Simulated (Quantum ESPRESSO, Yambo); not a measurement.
# A GW chain in Yambo: PbSe (Clausthalite), part 2 of 3

Aim: the G0W0 gap of PbSe (Clausthalite) on PBE, step by step.

Quantum ESPRESSO 7.5 and Yambo 5.3.0; PBE and many-body steps on it, plane waves. Known limits of the many-body steps: not at the basis limit; model gap, bands may invert with spin-orbit coupling; no spin-orbit coupling; coarse k mesh.

So far. Step 2 (Ground state): The gap is direct, at (0.000, 0.000, -0.500). Step 3 (Bands along the symmetry lines): The gap is 0.298 eV, as in the run before at this level.

**4. Empty states on the mesh, 4×4×4 mesh, 204 bands**

Level of this step: DFT, PBE, plane waves, norm-conserving pseudopotentials (Quantum ESPRESSO).

The sums over transitions need many empty states on a uniform mesh; this step solves for them.

pw.in reads:

```
&control
  calculation = 'nscf'
  prefix = 'x'
  outdir = 'o'
  pseudo_dir = 'pseudo'
/
&system
  ibrav = 0
  nat = 2
  ntyp = 2
  ecutwfc = 104.0
  nbnd = 204
  force_symmorphic = .true.
/
&electrons
  conv_thr = 1e-9
  electron_maxstep = 80
  diago_full_acc = .true.
  diago_thr_init = 5e-6
/
ATOMIC_SPECIES
  Pb 207.2 Pb.upf
  Se 78.971 Se.upf
CELL_PARAMETERS angstrom
  -0.0000000000 3.0606500000 3.0606500000
  3.0606500000 -0.0000000000 3.0606500000
  3.0606500000 3.0606500000 -0.0000000000
ATOMIC_POSITIONS crystal
  Pb 0.0000000000 0.0000000000 0.0000000000
  Se 0.5000000000 0.5000000000 0.5000000000
K_POINTS automatic
  4 4 4 0 0 0
```

Run with:

```console
$ OMP_NUM_THREADS=1 mpirun -n 8 pw.x -nk 4 -in pw.in > pw.out
```

What it wrote:

```text
[banner, memory and clock lines left out]
Program PWSCF v.7.5 starts

     Atomic positions and unit cell read from directory:
     o/x.save/

     Message from routine setup:
     using ibrav=0 with symmetry is DISCOURAGED, use correct ibrav instead

     bravais-lattice index     =            0
     lattice parameter (alat)  =       8.1795  a.u.
     unit-cell volume          =     386.9614 (a.u.)^3
     number of atoms/cell      =            2
     number of atomic types    =            2
     number of electrons       =        46.00
     number of Kohn-Sham states=          204
     kinetic-energy cutoff     =     104.0000  Ry
     charge density cutoff     =     416.0000  Ry
     Exchange-correlation= PBE
                           (   1   4   3   4   0   0   0)

     celldm(1)=   8.179515  celldm(2)=   0.000000  celldm(3)=   0.000000
     celldm(4)=   0.000000  celldm(5)=   0.000000  celldm(6)=   0.000000

     crystal axes: (cart. coord. in units of alat)
               a(1) = (  -0.000000   0.707107   0.707107 )
               a(2) = (   0.707107  -0.000000   0.707107 )
               a(3) = (   0.707107   0.707107  -0.000000 )

     reciprocal axes: (cart. coord. in units 2 pi/alat)
               b(1) = ( -0.707107  0.707107  0.707107 )
               b(2) = (  0.707107 -0.707107  0.707107 )
               b(3) = (  0.707107  0.707107 -0.707107 )
     Pseudo is Norm-conserving + core correction, Zval = 22.0
     Generated using ONCVPSP code by D. R. Hamann
     Using radial grid of 1692 points,  7 beta functions with:
     Pseudo is Norm-conserving + core correction, Zval = 24.0
     Generated using ONCVPSP code by D. R. Hamann
     Using radial grid of 1214 points,  6 beta functions with:
     Pb               22.00   207.20000     Pb( 1.00)
     Se               24.00    78.97100     Se( 1.00)

     48 Sym. Ops., with inversion, found

   Cartesian axes

     site n.     atom                  positions (alat units)
         1        Pb     tau(   1) = (   0.0000000   0.0000000   0.0000000  )
         2        Se     tau(   2) = (   0.7071068   0.7071068   0.7071068  )

     number of k points=     8
                       cart. coord. in units 2pi/alat
        k(    1) = (   0.0000000   0.0000000   0.0000000), wk =   0.0312500
        k(    2) = (   0.1767767   0.1767767  -0.1767767), wk =   0.2500000
        k(    3) = (  -0.3535534  -0.3535534   0.3535534), wk =   0.1250000
[...]
k(    7) = (  -0.7071068   0.0000000   0.0000000), wk =   0.0937500
        k(    8) = (  -0.7071068   0.3535534   0.0000000), wk =   0.1875000

     Dense  grid:    55369 G-vectors     FFT dimensions: (  54,  54,  54)

     The potential is recalculated from file :
     o/x.save/charge-density

     Starting wfcs are   26 randomized atomic wfcs +  178 random wfcs

     Band Structure Calculation

     End of band structure calculation

          k = 0.0000 0.0000 0.0000 (  6879 PWs)   bands (ev):

  -196.7043-136.1826-136.1826-136.1826-128.8480 -70.5359 -70.5359 -70.5359
   -36.3531 -36.3531 -36.3512 -36.3512 -36.3512  -5.9442  -5.9442  -5.9442
    -5.9404  -5.9404  -2.6984   4.5885   9.0191   9.0191   9.0191  15.6108
    15.6108  15.6108  17.4276  17.4276  17.4276  19.0868  19.2724  19.9170
[...]
[... 14 further rows ...]
[...]
128.4936 128.4936 130.3180 130.3180

          k = 0.1768 0.1768-0.1768 (  6916 PWs)   bands (ev):

  -196.7043-136.1826-136.1826-136.1826-128.8480 -70.5359 -70.5359 -70.5359
[...]
[... 14 further rows ...]
[...]
126.0562 126.0562 126.8407 127.2530

          k =-0.3536-0.3536 0.3536 (  6934 PWs)   bands (ev):

  -196.7043-136.1826-136.1826-136.1826-128.8480 -70.5360 -70.5359 -70.5359
[...]
55.8741  57.5016  57.5016  57.9164  58.9181  58.9181  59.3471  60.6538
     [... 14 further rows ...]
   120.7095 120.8886 120.8886 122.4054 123.6304 124.8851 124.8851 125.2627
   125.9254 125.9254 126.9850 126.9850

          k = 0.3536 0.0000 0.0000 (  6971 PWs)   bands (ev):

     [... further k-points ...]

     highest occupied, lowest unoccupied level (ev):    10.8961   11.1937

     XML data file, pseudopotentials, collected wavefunctions
```

Wall time 19 s (8 MPI ranks of Arm Neoverse V1, shared host); peak memory 0.89 GiB.

Numbers from this step:

* gap: 0.2975 eV
* k of the valence top: 0, 0, -0.5
* k of the conduction bottom: 0, 0, -0.5
* least direct gap: 0.2975 eV
* k points computed: 8
* lowest point of the top converged band, above the valence top: 113.1231 eV

On this mesh the gap is 0.298 eV.

**5. Conversion and set-up**

This step: Yambo 5.3.0; conversion and set-up on PBE, plane waves, norm-conserving pseudopotentials.

The states are converted to the many-body program's format and the q mesh is built.

Run with:

```console
$ (cd o/x.save; p2y > p2y.log; mv SAVE ../..); yambo > setup.log
```

What it wrote:

```text
 Yambo, version 5.3.0

 [02] CORE Variables Setup
 =========================

  [02.01] Unit cells
  ==================

  Cell kind             :  FCC
  Atoms in the cell     :  Pb  Se
  number of Pb atoms    :  1
  number of Se atoms    :  1

  List of atomic masses
  Mass of Pb    :  207.2000
  Mass of Se    :  78.97100

  List of atomic coordinates    : [cc]
  Pb1       :  0.000000  0.000000  0.000000  order 1
  Se1       :  5.783790  5.783790  5.783790  order 2

  Alat factors          :  5.783790  5.783790  5.783790 [a.u.]
  Direct lattice volume :  386.9614 [a.u.]
  Direct lattice vectors:  A[ 1 ]  A[ 2 ]  A[ 3 ]
   A[ 1 ]: -0.000000  1.000000  1.000000  [iru]
  -0.000000  5.783790  5.783790  [cc]
   A[ 2 ]:  1.000000 -0.000000  1.000000  [iru]
   5.783790 -0.000000  5.783790  [cc]
   A[ 3 ]:  1.000000  1.000000 -0.000000  [iru]
   5.783790  5.783790 -0.000000  [cc]

  Recip. lattice volume :  0.641021 [a.u.]
  Recip. lattice vectors:  B[ 1 ]  B[ 2 ]  B[ 3 ]
   B[ 1 ]: -0.500000  0.500000  0.500000  [iku]
  -0.543172  0.543172  0.543172  [cc]
   B[ 2 ]:  0.500000 -0.500000  0.500000  [iku]
   0.543172 -0.543172  0.543172  [cc]
   B[ 3 ]:  0.500000  0.500000 -0.500000  [iku]
   0.543172  0.543172 -0.543172  [cc]

  [02.02] Symmetries
  ==================

  Inversion symmetry    : yes
  Spatial inversion     : yes
  Inversion index       :  25
  K-space Time-reversal : no
  Magnetic symmetries   : no
  Group table correct   : yes
  Symmetries units      :  [cc]

   [S  1]:   1.0000      0.41101E-17  0.41101E-17  0.41101E-17   1.0000     -0.41101E-17 -0.41101E-17 -0.41101E-17   1.0000
   [S  2]:  -1.0000     -0.41101E-17  0.41101E-17 -0.41101E-17  -1.0000     -0.41101E-17  0.41101E-17  0.41101E-17   1.0000
   [S  3]:  -1.0000      0.41101E-17 -0.41101E-17 -0.41101E-17   1.0000      0.41101E-17  0.41101E-17 -0.41101E-17  -1.0000
[...]
[... 36 further rows ...]
   [S 47]:  0.41101E-17   1.0000     -0.41101E-17 -0.41101E-17  0.41101E-17  -1.0000       1.0000     -0.41101E-17  0.41101E-17
   [S 48]:  0.41101E-17  -1.0000      0.41101E-17 -0.41101E-17 -0.41101E-17   1.0000       1.0000      0.41101E-17 -0.41101E-17

  [02.03] Reciprocal space
  ========================

  nG shells         :   472
  nG charge         :   55369
  nG WFs            :   8054
  nC WFs            :   6971
  G-vecs. in first 47 shells:  [ Number ]
     1    9   15   27   51   59   65   89  113
    137   169   181   229   259   283   307   331   339
    387   411   459   531   537   561   609   645   701
[...]
1639  1687
  ...
  Shell energy in first 47 shells:  [ mHa ]
[...]
11211.4      11801.4      12244.0      12391.5      12981.6      13424.1      14161.7      14604.3      14751.8
    15341.9      15784.4      15931.9      16964.6      17112.1      17702.1      18144.7      18882.3      19324.8
[...]
BZ  K-points                                      :   64

  K/Q-points units:
  rlu = crystal or reduced units; cc = cartesian coordinates; iku = interal k-units

  K [1]          [rlu]:  0.000000  0.000000  0.000000
         WF components:   6879
  K [2]          [rlu]: -0.51579E-17 -0.51579E-17  0.25000
         WF components:   6916
  K [3]          [rlu]:  0.10316E-16  0.10316E-16 -0.50000
         WF components:   6934
  K [4]          [rlu]:  0.93036E-17  0.25000      0.25000
         WF components:   6971
  K [5]          [rlu]:  0.15474E-16  0.25000     -0.50000
         WF components:   6928
  [... 2 further k-points ...]
  K [8]          [rlu]:  0.250000 -0.500000 -0.250000
         WF components:   6892

  [02.05] Energies & Occupations
  ==============================

  [X] === General ===
  [X] Electronic Temperature                        :  0.000000  0.000000 [eV K]
  [X] Bosonic    Temperature                        :  0.000000  0.000000 [eV K]
  [X] Finite Temperature mode                       : no
  [X] El. density                                   :  0.80221E+24 [cm-3]
  [X] Fermi Level                                   :  10.89615 [eV]

  [X] === Gaps and Widths ===
  [X] Conduction Band Min                           :  0.297510 [eV]
  [X] Valence Band Max                              :  0.000000 [eV]
  [X] Filled Bands                                  :  23
  [X] Empty Bands                                   :   24  204
  [X] Direct Gap                                    :  0.297510 [eV]
  [X] Direct Gap localized at k                     :  3
  [X] Indirect Gap                                  :  0.297510 [eV]
  [X] Indirect Gap between kpts                     :  3  3
  [X] Last valence band width                       :  3.231584 [eV]
  [X] 1st conduction band width                     :  4.417137 [eV]

  E @ K [1]:  [eV]
  -207.6005 -147.0788 -147.0788 -147.0788 -139.7441  -81.4321  -81.4321  -81.4321
  -47.24929 -47.24929 -47.24736 -47.24736 -47.24736 -16.84039 -16.84039 -16.84039
  -16.83650 -16.83650 -13.59457  -6.30763  -1.87707  -1.87707  -1.87707   4.71465
[...]
occ @ K [1]
[...]
E @ K [2]:  [eV]
[...]
occ @ K [2]
[...]
E @ K [3]:  [eV]
[...]
occ @ K [3]
[...]
E @ K [4]:  [eV]
[...]
occ @ K [4]
[...]
E @ K [5]:  [eV]
[...]
occ @ K [5]
[...]
[... 2 further k-points ...]
  E @ K [8]:  [eV]
[...]
occ @ K [8]
[...]
0.000000  0.000000  0.000000  0.000000  0.000000  0.000000  0.000000  0.000000
   0.000000  0.000000  0.000000  0.000000  0.000000  0.000000  0.000000  0.000000

 [03] Transferred momenta grid and indexing
 ==========================================

 IBZ Q-points                                      :   8
 BZ  Q-points                                      :   64

 K/Q-points units:
 rlu = crystal or reduced units; cc = cartesian coordinates; iku = interal k-units

 Q [1]          [rlu]:  0.000000  0.000000  0.000000
 Q [2]          [rlu]: -0.51579E-17 -0.51579E-17  0.25000
 Q [3]          [rlu]:  0.10316E-16  0.10316E-16 -0.50000
[...]
Q [7]          [rlu]: -0.18607E-16 -0.50000     -0.50000
 Q [8]          [rlu]:  0.250000 -0.500000 -0.250000

  [03.01] X indexes
  =================

   [03.01.01] Sigma indexes
   ========================

 [06] Game Over & Game summary
```

(Continued in part 3 of 3.)

[Paths, hosts, dates, memory and timing lines, banners, echoed tables and standing remarks are left out of the program output.]

[Logs are printed without paths, hosts, clocks, repeated set-up lines and the standing remarks that a program may print on its own settings, such as how far it seeks lower states.]

[Runs of the session that timed out or met a known fault of the program may be left out.]

[Hosts, paths, dates, database ids (printed as entryN), source tags and the programs' standing remarks are cut or masked in the printed files.]
